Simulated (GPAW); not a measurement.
## Core-hole calculation of the Ag L₃ edge in LiAg (Pm-3m)

What does one-electron theory with a core hole give for the Ag L₃ edge of LiAg (Pm-3m)?

Program: GPAW 26.7.0. Level of theory: X-ray absorption from dipole matrix elements to empty bands, plane-wave PAW LDA. Results are calculated unless marked as measured.

## Step 1: The structure

The structure is cubic, space group Pm-3m (No. 221). The conventional cell has a = 3.168 Å, b = 3.168 Å, c = 3.168 Å, α = 90.00°, β = 90.00°, γ = 90.00°. Ag has 8 Li at 2.74 Å nearest. Nearest to Li lie 8 Ag at 2.74 Å. Farther neighbours are not listed.

Structure file:

```cif
data_structure
_symmetry_space_group_name_H-M 'Pm-3m'
_symmetry_Int_Tables_number 221
_cell_length_a 3.1680
_cell_length_b 3.1680
_cell_length_c 3.1680
_cell_angle_alpha 90.000
_cell_angle_beta 90.000
_cell_angle_gamma 90.000
_cell_volume 31.79
loop_
_atom_site_label
_atom_site_type_symbol
_atom_site_symmetry_multiplicity
_atom_site_Wyckoff_symbol
_atom_site_fract_x
_atom_site_fract_y
_atom_site_fract_z
_atom_site_occupancy
Ag1 Ag 1 b 0.50000 0.50000 0.50000 1
Li1 Li 1 a 0.00000 0.00000 0.00000 1
```

## Step 2: Ground state of the crystal

The ground state comes first: it tells whether the system has a gap, which decides how the excited electron is treated.

The input, scf.py:

```python
import numpy as np
from ase import Atoms
from ase.parallel import parprint, paropen
from gpaw import GPAW, PW, FermiDirac, Mixer, MixerDif, setup_paths
from gpaw.test import gen
setup_paths.insert(0, '.')
gen('Ag', name='nch2p', xcname='LDA', corehole=(2, 1, 0), write_xml=True)
from gpaw.mpi import world
world.barrier()

atoms = Atoms('AgLi',
    cell=[[3.168, 0, 0],
     [0, 3.168, 0],
     [0, 0, 3.168]],
    scaled_positions=[[0.5, 0.5, 0.5],
     [0, 0, 0]],
    pbc=True)
atoms.calc = calc = GPAW(legacy_gpaw=True, mode=PW(500), xc='LDA', setups={0: 'nch2p'},
    kpts={'size': (8, 8, 8), 'gamma': True}, occupations=FermiDirac(0.05),
    charge=0, mixer=Mixer(0.1, 5, 50), maxiter=150,
    convergence={'density': 0.0001}, txt='scf.txt')
energy = atoms.get_potential_energy() + calc.get_reference_energy()
ef = calc.get_fermi_level()
out = dict(energy=energy, fermi=ef, forces=atoms.get_forces().tolist())
parprint(f'all-electron energy {energy:.4f} eV, Fermi level {ef:.4f} eV')
ev = np.array([[calc.get_eigenvalues(k, s) for k in range(len(calc.get_ibz_k_points()))] for s in range(calc.get_number_of_spins())])
out['homo'], out['lumo'], out['counts'] = ev[ev < ef].max(), ev[ev > ef].min(), sorted(set((ev < ef).sum((0, 2)).tolist()))
out['filled'] = (ev[:, 0] < ef).sum(1).tolist()
import json
with paropen('out.json', 'w') as f:
    json.dump(out, f)
```

Started as:

```bash
OMP_NUM_THREADS=1 mpirun -n 4 gpaw python scf.py
```

Numbers of over 12 decimals in the logs are rounded to 6 here.

The program printed:

```text
Input parameters:
  convergence: {density: 0.0001}
  kpts: {gamma: True,
         size: (8, 8, 8)}
  maxiter: 150
  mixer: {backend: pulay,
          beta: 0.1,
          method: separate,
          nmaxold: 5,
          weight: 50}
  mode: {ecut: 500.0,
         name: pw}
  occupations: {fixmagmom: False,
                name: fermi-dirac,
                width: 0.05}
  setups: {0: nch2p}

Initialize ...

[... PAW data sets ...]

Reference energy: -144664.141049  # eV

Spin-paired calculation

[... convergence settings ...]
Symmetries present (total): 48
  [... symmetry matrices ...]

512 k-points: 8 x 8 x 8 Monkhorst-Pack grid + [1/16,1/16,1/16]
35 k-points in the irreducible part of the Brillouin zone
       k-points in crystal coordinates                weights
   0:     0.00000000    0.00000000    0.00000000          1/512
   1:     0.12500000    0.00000000    0.00000000          6/512
   2:     0.12500000    0.12500000    0.00000000         12/512
   3:     0.12500000    0.12500000    0.12500000          8/512
   4:     0.25000000    0.00000000    0.00000000          6/512
   5:     0.25000000    0.12500000    0.00000000         24/512
   6:     0.25000000    0.12500000    0.12500000         24/512
   7:     0.25000000    0.25000000    0.00000000         12/512
   8:     0.25000000    0.25000000    0.12500000         24/512
   9:     0.25000000    0.25000000    0.25000000          8/512
          ...
  34:     0.50000000    0.50000000    0.50000000          1/512

Wave functions: Plane wave expansion
  Cutoff energy: 500.000 eV
  Number of coefficients (min, max): 784, 840
  Pulay-stress correction: 0.000000 eV/Ang^3 (de/decut=0.000000)
  Using FFTW library
  Wavefunction extrapolation:
    Improved wavefunction reuse through dual PAW basis

Occupation numbers: Fermi-Dirac:
  width: 0.0500  # eV

Eigensolver
   Davidson(niter=2)

Densities:
  Coarse grid: 18*18*18 grid
  Fine grid: 36*36*36 grid
  Total Charge: 0.000000

Density mixing:
  Method: separate
  Backend: pulay
  Linear mixing parameter: 0.1
  old densities: 5
  Width of damping distribution: 1.1
  Damping of long wavelength oscillations: 50

[... Hamiltonian set-up ...]
Number of atoms: 2
Number of atomic orbitals: 16
Number of bands in calculation: 15
Number of valence electrons: 18
Bands to converge: occupied

... initialized

Initializing position-dependent things.

Density initialized from atomic densities
Creating initial wave functions:
  15 bands from LCAO basis set

Positions:
   0 Ag     1.584000    1.584000    1.584000    ( 0.0000,  0.0000,  0.0000)
   1 Li     0.000000    0.000000    0.000000    ( 0.0000,  0.0000,  0.0000)

Unit cell:
           periodic     x           y           z      points  spacing
  1. axis:    yes    3.168000    0.000000    0.000000    18     0.1760
  2. axis:    yes    0.000000    3.168000    0.000000    18     0.1760
  3. axis:    yes    0.000000    0.000000    3.168000    18     0.1760

  Lengths:   3.168000   3.168000   3.168000
  Angles:   90.000000  90.000000  90.000000

Effective grid spacing dv^(1/3) = 0.1760

iter:   1    -7.254775
iter:   2    -6.732670   -2.02  -1.27
iter:   3    -6.379136   -2.08  -1.43
iter:   4    -6.365891   -3.48  -1.86
iter:   5    -6.352050   -3.23  -2.01
iter:   6    -6.351705   -4.56  -2.86
iter:   7    -6.351753c  -5.32  -3.04
iter:   8    -6.351608c  -5.40  -3.11
iter:   9    -6.351607c  -6.63  -4.00
iter:  10    -6.351607c  -7.21  -4.33c
iter:  11    -6.351607c  -7.93c -4.90c

Converged after 11 iterations.

Dipole moment: (0.000000, 0.000000, 0.000000) |e|*Ang

Energy contributions relative to reference atoms: (reference = -144664.141049)

Kinetic:         -3.650289
Potential:       +2.304808
External:        +0.000000
XC:              -5.162449
Entropy (-ST):   -0.003161
Local:           +0.157904
SIC:             +0.000000
--------------------------
Free energy:     -6.353188
Extrapolated:    -6.351607

Showing only first 2 kpts
 Kpt  Band  Eigenvalues  Occupancy
  0     7      0.73786    2.00000
  0     8      0.73786    2.00000
  0     9     11.35350    0.00000
  0    10     11.35350    0.00000

  1     7      0.65285    2.00000
  1     8      0.74493    2.00000
  1     9      9.97509    0.00000
  1    10     11.70828    0.00000

Fermi level: 4.49203

No gap
No difference between direct/indirect transitions

Forces in eV/Ang:
  0 Ag   -0.00000   -0.00000   -0.00000
  1 Li   -0.00000   -0.00000   -0.00000
Scalar-relativistic atomic LDA calculation for Ag (Silver, Z=47)
Core hole in 2p state (2p occupation: 6.0)
750 radial gridpoints.
|------------------------------------------------|
|------------------------------------------------|
[... the atom generator's iteration count ...]

Energy contributions:
-------------------------
Kinetic:    +5510.000836
XC:          -144.101411
Potential: -10674.873107
-------------------------
Total:      -5308.973682

state      eigenvalue         ekin         rmax
-----------------------------------------------
1s^2.0 :  -928.776947  1179.357643        0.020
2s^2.0 :  -136.824728   242.894140        0.114
2p^6.0 :  -122.903624   232.029195        0.091
3s^2.0 :   -25.066491    67.390895        0.333
3p^6.0 :   -20.478896    62.614659        0.326
3d^10.0:   -13.189680    56.492786        0.273
4s^2.0 :    -3.490816    17.123243        0.822
4p^6.0 :    -2.156374    14.169811        0.875
4d^10.0:    -0.281652     7.720670        1.037
5s^1.0 :    -0.173029     1.452445        2.486
5p^0.0 :    -0.031010     0.511555        3.670
-----------------------------------------------
(units: Bohr and Hartree)

Generating PAW setup
Kinetic energy of the core from tauc = 5480.834994470543
Cutoffs:
rc(s)=2.430
rc(p)=2.510
rc(d)=2.230
rc(vbar)=2.460
rc(comp)=2.370
rc(nct)=2.510

Kinetic energy of the core states: 5346.322821
Charge: 0.0
Core electrons: 30.0
Valence electrons: 17.0
Pseudo-core charge: 0.069447
Shape function alpha=1.780
Pseudo-electron charge 6.189384
state    eigenvalue         norm
--------------------------------
5s(1) :    -0.173029     1.052842
*s    :     0.826971
4p(6) :    -2.156374     0.098157
5p(0) :    -0.031010     1.000632
4d(10):    -0.281652     0.447815
*d    :     0.718348
--------------------------------

Diagonalizing with gridspacing h=0.050

state   all-electron     PAW
-------------------------------
5s:      -0.173029    -0.173164
4p:      -2.156374    -2.156890
4d:      -0.281652    -0.282465
*f:                    0.070818
-------------------------------
all-electron energy -144670.4927 eV, Fermi level 4.4920 eV
```

Run time: 5.5 s. Hardware: 4 MPI ranks of Arm Neoverse V2, shared host; peak memory 0.16 GiB.

The mesh shows no gap, so the system is treated as a metal and the core electron is put at the Fermi level (neutral cell).

## Step 3: Spectrum without a core hole, Ag atom 1

This cheap baseline ignores the attraction of the hole: it shows the absorber's empty states as they are in the ground state. The data set with a hole of occupation 0 only carries the core orbital.

The absorber has 8 Li at 2.74 Å and 6 Ag at 3.17 Å (cube and octahedron, as in bcc, site symmetry m-3m).

The input, xas.py:

```python
import numpy as np
from ase import Atoms
from ase.parallel import parprint, paropen
from gpaw import GPAW, PW, FermiDirac, Mixer, MixerDif, setup_paths
from gpaw.test import gen
setup_paths.insert(0, '.')
gen('Ag', name='nch2p', xcname='LDA', corehole=(2, 1, 0), write_xml=True)
from gpaw.mpi import world
world.barrier()

atoms = Atoms('AgLi',
    cell=[[3.168, 0, 0],
     [0, 3.168, 0],
     [0, 0, 3.168]],
    scaled_positions=[[0.5, 0.5, 0.5],
     [0, 0, 0]],
    pbc=True)
atoms.calc = calc = GPAW(legacy_gpaw=True, mode=PW(500), xc='LDA', setups={0: 'nch2p'},
    kpts={'size': (11, 11, 11), 'gamma': True}, occupations=FermiDirac(0.1),
    charge=0, mixer=Mixer(0.1, 5, 50), maxiter=150,
    convergence={'density': 0.0001}, txt='scf.txt')
energy = atoms.get_potential_energy() + calc.get_reference_energy()
ef = calc.get_fermi_level()
out = dict(energy=energy, fermi=ef, forces=atoms.get_forces().tolist())
parprint(f'all-electron energy {energy:.4f} eV, Fermi level {ef:.4f} eV')
ev = np.array([[calc.get_eigenvalues(k, s) for k in range(len(calc.get_ibz_k_points()))] for s in range(calc.get_number_of_spins())])
out['homo'], out['lumo'], out['counts'] = ev[ev < ef].max(), ev[ev > ef].min(), sorted(set((ev < ef).sum((0, 2)).tolist()))
out['filled'] = (ev[:, 0] < ef).sum(1).tolist()

from ase.units import Ha
from gpaw.xas import dipole_matrix_elements
nb = int(calc.get_number_of_electrons() / 2) + 22
top = nb
nscf = calc.fixed_density(kpts={'size': (8, 8, 8), 'gamma': True},
    convergence={'eigenstates': 1.0}, txt='nscf.txt')
nscf.diagonalize_full_hamiltonian(nbands=nb)
cell = atoms.cell.array
ops = [cell.T @ U.T @ np.linalg.inv(cell.T) for U in nscf.wfs.kd.symmetry.op_scc]
E = np.arange(-25, 34, 0.1)
fwhm = np.interp(E, [4, 25], [2.4, 3.5])
Y, X, zero, highest = 0, 0, 1e9, 1e9
for spin in range(nscf.get_number_of_spins()):
    wfs = nscf.wfs
    A = dipole_matrix_elements(wfs.setups[0])
    eps = np.zeros((wfs.kd.nibzkpts, nb))
    d = np.zeros((3, A.shape[1], wfs.kd.nibzkpts, nb), complex)
    for kpt in wfs.kpt_u:
        if kpt.s == spin and 0 in kpt.P_ani:
            eps[kpt.k] = kpt.eps_n * Ha
            d[:, :, kpt.k] = (kpt.weight * wfs.nspins / 2) ** 0.5 * np.inner(A, kpt.P_ani[0])
    world.sum(eps)
    world.sum(d)
    T = np.einsum('amkn,bmkn->abkn', d, d.conj()).real
    T = sum(np.einsum('ai,ijkn,bj->abkn', R, T, R) for R in ops) / len(ops)
    empty = eps > ef
    zero, highest = min(zero, eps[empty].min()), min(highest, eps[:, top - 1].min())
    lines = [(eps, T, empty)] if spin == 0 else lines + [(eps, T, empty)]
for eps, T, empty in lines:
    f = np.einsum('aakn->akn', T).reshape(3, -1)
    x = eps.ravel() - zero
    w = np.interp(x, E, fwhm) / 2.35482
    g = np.exp(-0.5 * ((E[:, None] - x) / w) ** 2) / (w * (2 * np.pi) ** 0.5)
    Y = Y + (f * empty.ravel()) @ g.T
    X = X + (f * ~empty.ravel()) @ g.T
out.update(E=E.round(2).tolist(), xas=Y.tolist(), xes=X.tolist(), zero=zero, valid=highest - zero, nk=len(eps), nb=nb)
for i in range(0, len(E), 10):
    parprint(f'{E[i]:7.2f}', *(f'{v:10.3e}' for v in Y[:, i]))
import json
with paropen('out.json', 'w') as f:
    json.dump(out, f)
```

Started as:

```bash
OMP_NUM_THREADS=1 mpirun -n 4 gpaw python xas.py
```

The program printed:

```text
Input parameters:
  convergence: {density: 0.0001}
  kpts: {gamma: True,
         size: (11, 11, 11)}
  maxiter: 150
  mixer: {backend: pulay,
          beta: 0.1,
          method: separate,
          nmaxold: 5,
          weight: 50}
  mode: {ecut: 500.0,
         name: pw}
  occupations: {fixmagmom: False,
                name: fermi-dirac,
                width: 0.1}
  setups: {0: nch2p}

Initialize ...

[...]
*d    :     0.718348
--------------------------------

Diagonalizing with gridspacing h=0.050

state   all-electron     PAW
-------------------------------
5s:      -0.173029    -0.173164
4p:      -2.156374    -2.156890
4d:      -0.281652    -0.282465
*f:                    0.070818
-------------------------------
all-electron energy -144670.4673 eV, Fermi level 4.5913 eV
[...]
32.00  4.695e-06  4.695e-06  4.695e-06
  33.00  4.409e-06  4.409e-06  4.409e-06
[key lines of the parts left out:]
Converged after 11 iterations.
Dipole moment: (0.000000, 0.000000, 0.000000) |e|*Ang
Free energy:     -6.336259
Fermi level: 4.59128
```

It took 19 s on 4 MPI ranks; peak memory 0.24 GiB.

The Ag L₃ spectrum, Ag atom 1, no core hole (energy from the lowest empty level; intensity scaled to a mean of 1 over the first 20 eV):

```
E (eV)  intensity
 -2.00       0.02
 -1.25       0.08
 -0.50       0.25
  0.25       0.51
  1.00       0.71
  1.75       0.75
  2.50       0.72
  3.25       0.73
  4.00       0.79
  4.75       0.91
  5.50       1.15
  6.25       1.45
  7.00       1.65
  7.75       1.60
  8.50       1.40
  9.25       1.21
 10.00       1.12
 10.75       1.06
 11.50       1.00
 12.25       0.94
 13.00       0.94
 13.75       0.98
 14.50       0.99
 15.25       0.93
 16.00       0.82
 16.75       0.74
 17.50       0.76
 18.25       0.86
 19.00       1.01
 19.75       1.15
 20.50       1.25
 21.25       1.29
 22.00       1.30
 22.75       1.29
 23.50       1.27
 24.25       1.25
 25.00       1.23
 25.75       1.22
 26.50       1.21
 27.25       1.18
 28.00       1.16
 28.75       1.15
 29.50       1.18
 30.25       1.24
 31.00       1.29
 31.75       1.30
```

Main maxima below 30 eV (height): 7.2 eV (1.66), 14.2 eV (1.00) and 21.8 eV (1.30). At an L edge the dipole rule selects empty d and s states; the absorber's d shell is nominally full, so the onset shows only d character mixed into the empty bands.

The same matrix elements for filled bands give the Ag L₃ emission of Ag atom 1 (ground-state approximation; energy from the lowest empty level, largest value 1):

```
E (eV)  emission
-24.00      0.00
-23.25      0.00
-22.50      0.00
-21.75      0.00
-21.00      0.00
-20.25      0.00
-19.50      0.00
-18.75      0.00
-18.00      0.00
-17.25      0.00
-16.50      0.00
-15.75      0.00
-15.00      0.00
-14.25      0.00
-13.50      0.00
-12.75      0.00
-12.00      0.00
-11.25      0.00
-10.50      0.00
 -9.75      0.00
 -9.00      0.00
 -8.25      0.00
 -7.50      0.03
 -6.75      0.15
 -6.00      0.45
 -5.25      0.83
 -4.50      1.00
 -3.75      0.78
 -3.00      0.40
 -2.25      0.15
 -1.50      0.06
 -0.75      0.03
  0.00      0.01
  0.75      0.00
  1.50      0.00
  2.25      0.00
  3.00      0.00
```

Emission maxima: -4.6 eV (1.00).

## Step 4: Supercell without a hole, the energy reference

The photon energy needs a difference of total energies, so the cell and mesh of the coming hole run are first run without a hole.

scf.py, as its differences from that of step 2:

```diff
@@ -10,11 +10,27 @@
 
-atoms = Atoms('AgLi',
-    cell=[[3.168, 0, 0],
-     [0, 3.168, 0],
-     [0, 0, 3.168]],
-    scaled_positions=[[0.5, 0.5, 0.5],
-     [0, 0, 0]],
+atoms = Atoms('Ag9Li9',
+    cell=[[0, -6.336, 3.168],
+     [3.168, 0, 6.336],
+     [-6.336, 3.168, 0]],
+    scaled_positions=[[0.72222222, 0.38888889, 0.94444444],
+     [0.83333333, 0.83333333, 0.16666667],
+     [0.05555556, 0.72222222, 0.61111111],
+     [0.27777778, 0.61111111, 0.05555556],
+     [0.94444444, 0.27777778, 0.38888889],
+     [0.5, 0.5, 0.5],
+     [0.16666667, 0.16666667, 0.83333333],
+     [0.38888889, 0.05555556, 0.27777778],
+     [0.61111111, 0.94444444, 0.72222222],
+     [0, 0, 0],
+     [0.11111111, 0.44444444, 0.22222222],
+     [0.33333333, 0.33333333, 0.66666667],
+     [0.55555556, 0.22222222, 0.11111111],
+     [0.22222222, 0.88888889, 0.44444444],
+     [0.77777778, 0.11111111, 0.55555556],
+     [0.44444444, 0.77777778, 0.88888889],
+     [0.66666667, 0.66666667, 0.33333333],
+     [0.88888889, 0.55555556, 0.77777778]],
     pbc=True)
 atoms.calc = calc = GPAW(legacy_gpaw=True, mode=PW(500), xc='LDA', setups={0: 'nch2p'},
-    kpts={'size': (8, 8, 8), 'gamma': True}, occupations=FermiDirac(0.05),
+    kpts={'size': (4, 4, 4), 'gamma': True}, occupations=FermiDirac(0.1),
     charge=0, mixer=Mixer(0.1, 5, 50), maxiter=150,
```

Started as:

```bash
OMP_NUM_THREADS=1 mpirun -n 4 gpaw python scf.py
```

The program printed:

```text
Input parameters:
  convergence: {density: 0.0001}
  kpts: {gamma: True,
         size: (4, 4, 4)}
  maxiter: 150
  mixer: {backend: pulay,
          beta: 0.1,
          method: separate,
          nmaxold: 5,
          weight: 50}
  mode: {ecut: 500.0,
         name: pw}
  occupations: {fixmagmom: False,
                name: fermi-dirac,
                width: 0.1}
  setups: {0: nch2p}

Initialize ...

[...]
*s    :     0.826971
4p(6) :    -2.156374     0.098157
5p(0) :    -0.031010     1.000632
4d(10):    -0.281652     0.447815
*d    :     0.718348
--------------------------------

Diagonalizing with gridspacing h=0.050

state   all-electron     PAW
-------------------------------
5s:      -0.173029    -0.173164
4p:      -2.156374    -2.156890
4d:      -0.281652    -0.282465
*f:                    0.070818
-------------------------------
all-electron energy -1302034.1835 eV, Fermi level 4.6375 eV
[key lines of the parts left out:]
Converged after 12 iterations.
Dipole moment: (0.000023, -0.000023, 0.000023) |e|*Ang
Free energy:    -57.008615
Fermi level: 4.63753
```

The job ended after 2.9 min (4 MPI ranks; peak memory 0.53 GiB).

Reference energy: -1302034.184 eV with the cores included.

(Part 1 of 2 ends here.)

[Banner, clock and machine lines of the logs are left out without a mark of their own.]

[Logs are printed without paths, hosts, clocks, repeated set-up lines and the standing remarks that a program may print on its own settings, such as how far it seeks lower states.]

[Hosts, paths, dates, database ids (printed as entryN), source tags and the programs' standing remarks are cut or masked in the printed files.]

[Lists of maxima count a maximum above −3 eV only where it reaches 4 % of the highest in the window and stands out from its surroundings by 2 % of it (1.5 % where it reaches 55 %); shoulders and weaker maxima are passed over, and of the rest the first, up to two pre-edge ones and the few strongest are named.]
